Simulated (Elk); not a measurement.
# Collinear magnetic orders of Mn3ZnC with Elk

A self-consistent run ends on one state, which hangs on the start. Several orders of Mn3ZnC are started in Elk and their energies compared.

Program: Elk 11.2.3 (patched build). Level of theory: PBE; all-electron APW+lo, Dirac cores, scalar-relativistic bands. Results are calculated unless marked as measured.

Most raw output is cut from this account.

**1. The structure**

The structure is cubic, space group Pm-3m (No. 221). Conventional cell: a = 3.876 Å, b = 3.876 Å, c = 3.876 Å, α = 90.00°, β = 90.00°, γ = 90.00°. Mn has 2 C at 1.94 Å and 8 Mn at 2.74 Å and 4 Zn at 2.74 Å nearest. Zn has 12 Mn at 2.74 Å nearest. Nearest to C lie 6 Mn at 1.94 Å. Farther neighbours are not listed.

The cell comes from a database of computed structures and need not be the stable phase.

**2. Start 1: ferro +++**

The parallel start comes first: it fits the smallest cell, keeps the most symmetry and shows whether parallel moments form.

Moments are seeded by fields in the spheres (the last three columns under atoms), set against the wanted direction and reduced each loop.

File elk.in:

```
tasks
  0

xctype
  20

rgkmax
  7.0

nempty
  12

swidth
  0.001837

reducebf
  0.5

epsengy
  1e-05

maxscl
  100

lmaxi
  3

spinpol
  .true.

sppath
  './'

avec
  7.32370351585 0.00000000000 0.00000000000
  0.00000000000 7.32370351585 0.00000000000
  0.00000000000 0.00000000000 7.32370351585

atoms
  3
  'Mn.in'
  3
  0.0000000000 0.5000000000 0.5000000000   0.000000 0.000000 -0.175000
  0.5000000000 0.5000000000 0.0000000000   0.000000 0.000000 -0.175000
  0.5000000000 0.0000000000 0.5000000000   0.000000 0.000000 -0.175000
  'Zn.in'
  1
  0.0000000000 0.0000000000 0.0000000000   0.000000 0.000000 0.000000
  'C.in'
  1
  0.5000000000 0.5000000000 0.5000000000   0.000000 0.000000 0.000000

ngridk
  8 8 8
```

On the command line:

```sh
OMP_NUM_THREADS=4 elk
```

It took 6.4 min on 4 threads of Arm Neoverse V1, shared host; peak memory 0.45 GiB.

Spin moment in the muffin-tin sphere by atom:

```
atom  spin moment in the muffin-tin sphere (μB)
 Mn1                                       2.30
 Mn2                                       2.30
 Mn3                                       2.30
 Zn4                                      -0.08
  C5                                      -0.16
```

This step gave:

```yaml
density_of_states_at_the_fermi_level: 2.429 states/eV/cell
moment_between_the_spheres: 0.2692 μB
magnetization: 6.918 μB
final_state: ferromagnetic
```

After 32 cycles the largest moment stands at 2.30 μB.

**3. Start 2: ferri ++-**

An opposed order shows whether the pairs that it reverses prefer unlike signs.

elk.in: that of step 2 with these lines changed.

```diff
@@ -44,3 +44,3 @@
   0.5000000000 0.5000000000 0.0000000000   0.000000 0.000000 -0.175000
-  0.5000000000 0.0000000000 0.5000000000   0.000000 0.000000 -0.175000
+  0.5000000000 0.0000000000 0.5000000000   0.000000 0.000000 0.175000
   'Zn.in'
```

On the command line:

```sh
OMP_NUM_THREADS=4 elk
```

Elapsed: 37 min, on 4 threads; peak memory 0.49 GiB.

Spin moment in the muffin-tin sphere by atom:

```
atom  spin moment in the muffin-tin sphere (μB)
 Mn1                                       1.96
 Mn2                                       1.96
 Mn3                                      -0.72
 Zn4                                      -0.02
  C5                                      -0.08
```

Read from the output:

| Item | Value |
| --- | --- |
| density of states at the Fermi level | 7.895 states/eV/cell |
| moment between the spheres | 0.1361 μB |
| magnetization | 3.239 μB |
| final state | ferrimagnetic |

It lies 117 meV a seeded atom over the first start, and its largest moment is 1.96 μB against 2.30 μB.

**4. Start 3: no spin polarisation**

A run without seeds gives the energy of the state without moments.

File elk.in:

```
tasks
  0

xctype
  20

rgkmax
  7.0

nempty
  12

swidth
  0.001837

epsengy
  1e-05

maxscl
  100

lmaxi
  3

sppath
  './'

avec
  7.32370351585 0.00000000000 0.00000000000
  0.00000000000 7.32370351585 0.00000000000
  0.00000000000 0.00000000000 7.32370351585

atoms
  3
  'Mn.in'
  3
  0.0000000000 0.5000000000 0.5000000000   0.000000 0.000000 0.000000
  0.5000000000 0.5000000000 0.0000000000   0.000000 0.000000 0.000000
  0.5000000000 0.0000000000 0.5000000000   0.000000 0.000000 0.000000
  'Zn.in'
  1
  0.0000000000 0.0000000000 0.0000000000   0.000000 0.000000 0.000000
  'C.in'
  1
  0.5000000000 0.5000000000 0.5000000000   0.000000 0.000000 0.000000

ngridk
  8 8 8
```

On the command line:

```sh
OMP_NUM_THREADS=4 elk
```

Elapsed: 29 s, on 4 threads; peak memory 0.17 GiB.

Numbers from this step:

- density of states at the Fermi level: 9.234 states/eV/cell
- final state: non-magnetic (no spin polarisation)

It lies 283 meV a seeded atom over the first start.

**5. Ranking**

These are free energies at a smearing of 0.05 eV, so its entropy term is in the differences. They are divided by the number of seeded atoms, so that cells of unlike size compare.

Orders:

```
               start    final state  typed order kept  energy over the lowest (meV a seeded atom)  largest sphere moment (μB)  net moment (μB a primitive cell)  DOS at the Fermi level (states/eV a primitive cell)  mesh matched  CPU time (s)
           ferro +++  ferromagnetic               yes                                           0                       2.298                             6.918                                                2.429           yes          1506
           ferri ++-  ferrimagnetic               yes                                         117                       1.964                             3.239                                                7.895           yes          8775
no spin polarisation   non-magnetic                 -                                       283.4                           0                                 0                                                9.234           yes         110.8
```

**6. Results**

```json
{"lowest state found": "ferromagnetic (typed ferro +++)", "largest site moment": "2.30 μB", "next state": "ferrimagnetic, 117 meV a seeded atom higher", "energy gained by spin polarisation": "283 meV a seeded atom"}
```

The lowest state found is ferromagnetic, reached from the start ferro +++, with moments up to 2.30 μB. The next state costs 117 meV a seeded atom. Only 3 starts are shown; other collinear patterns, canted and longer-period orders are not. A linearisation energy was not found in some loops, which can move the energies.

[Logs and program files are shortened in this print: banners, set-up blocks, solver, clock and traceback lines can be left out without a mark of their own.]

[Logs are printed without paths, hosts, clocks, repeated set-up lines and the standing remarks that a program may print on its own settings, such as how far it seeks lower states.]

[Hosts, paths, dates, database ids (printed as entryN), source tags and the programs' standing remarks are cut or masked in the printed files.]

[Where a cell is said to come from a database of computed structures, the database is the Materials Project.]
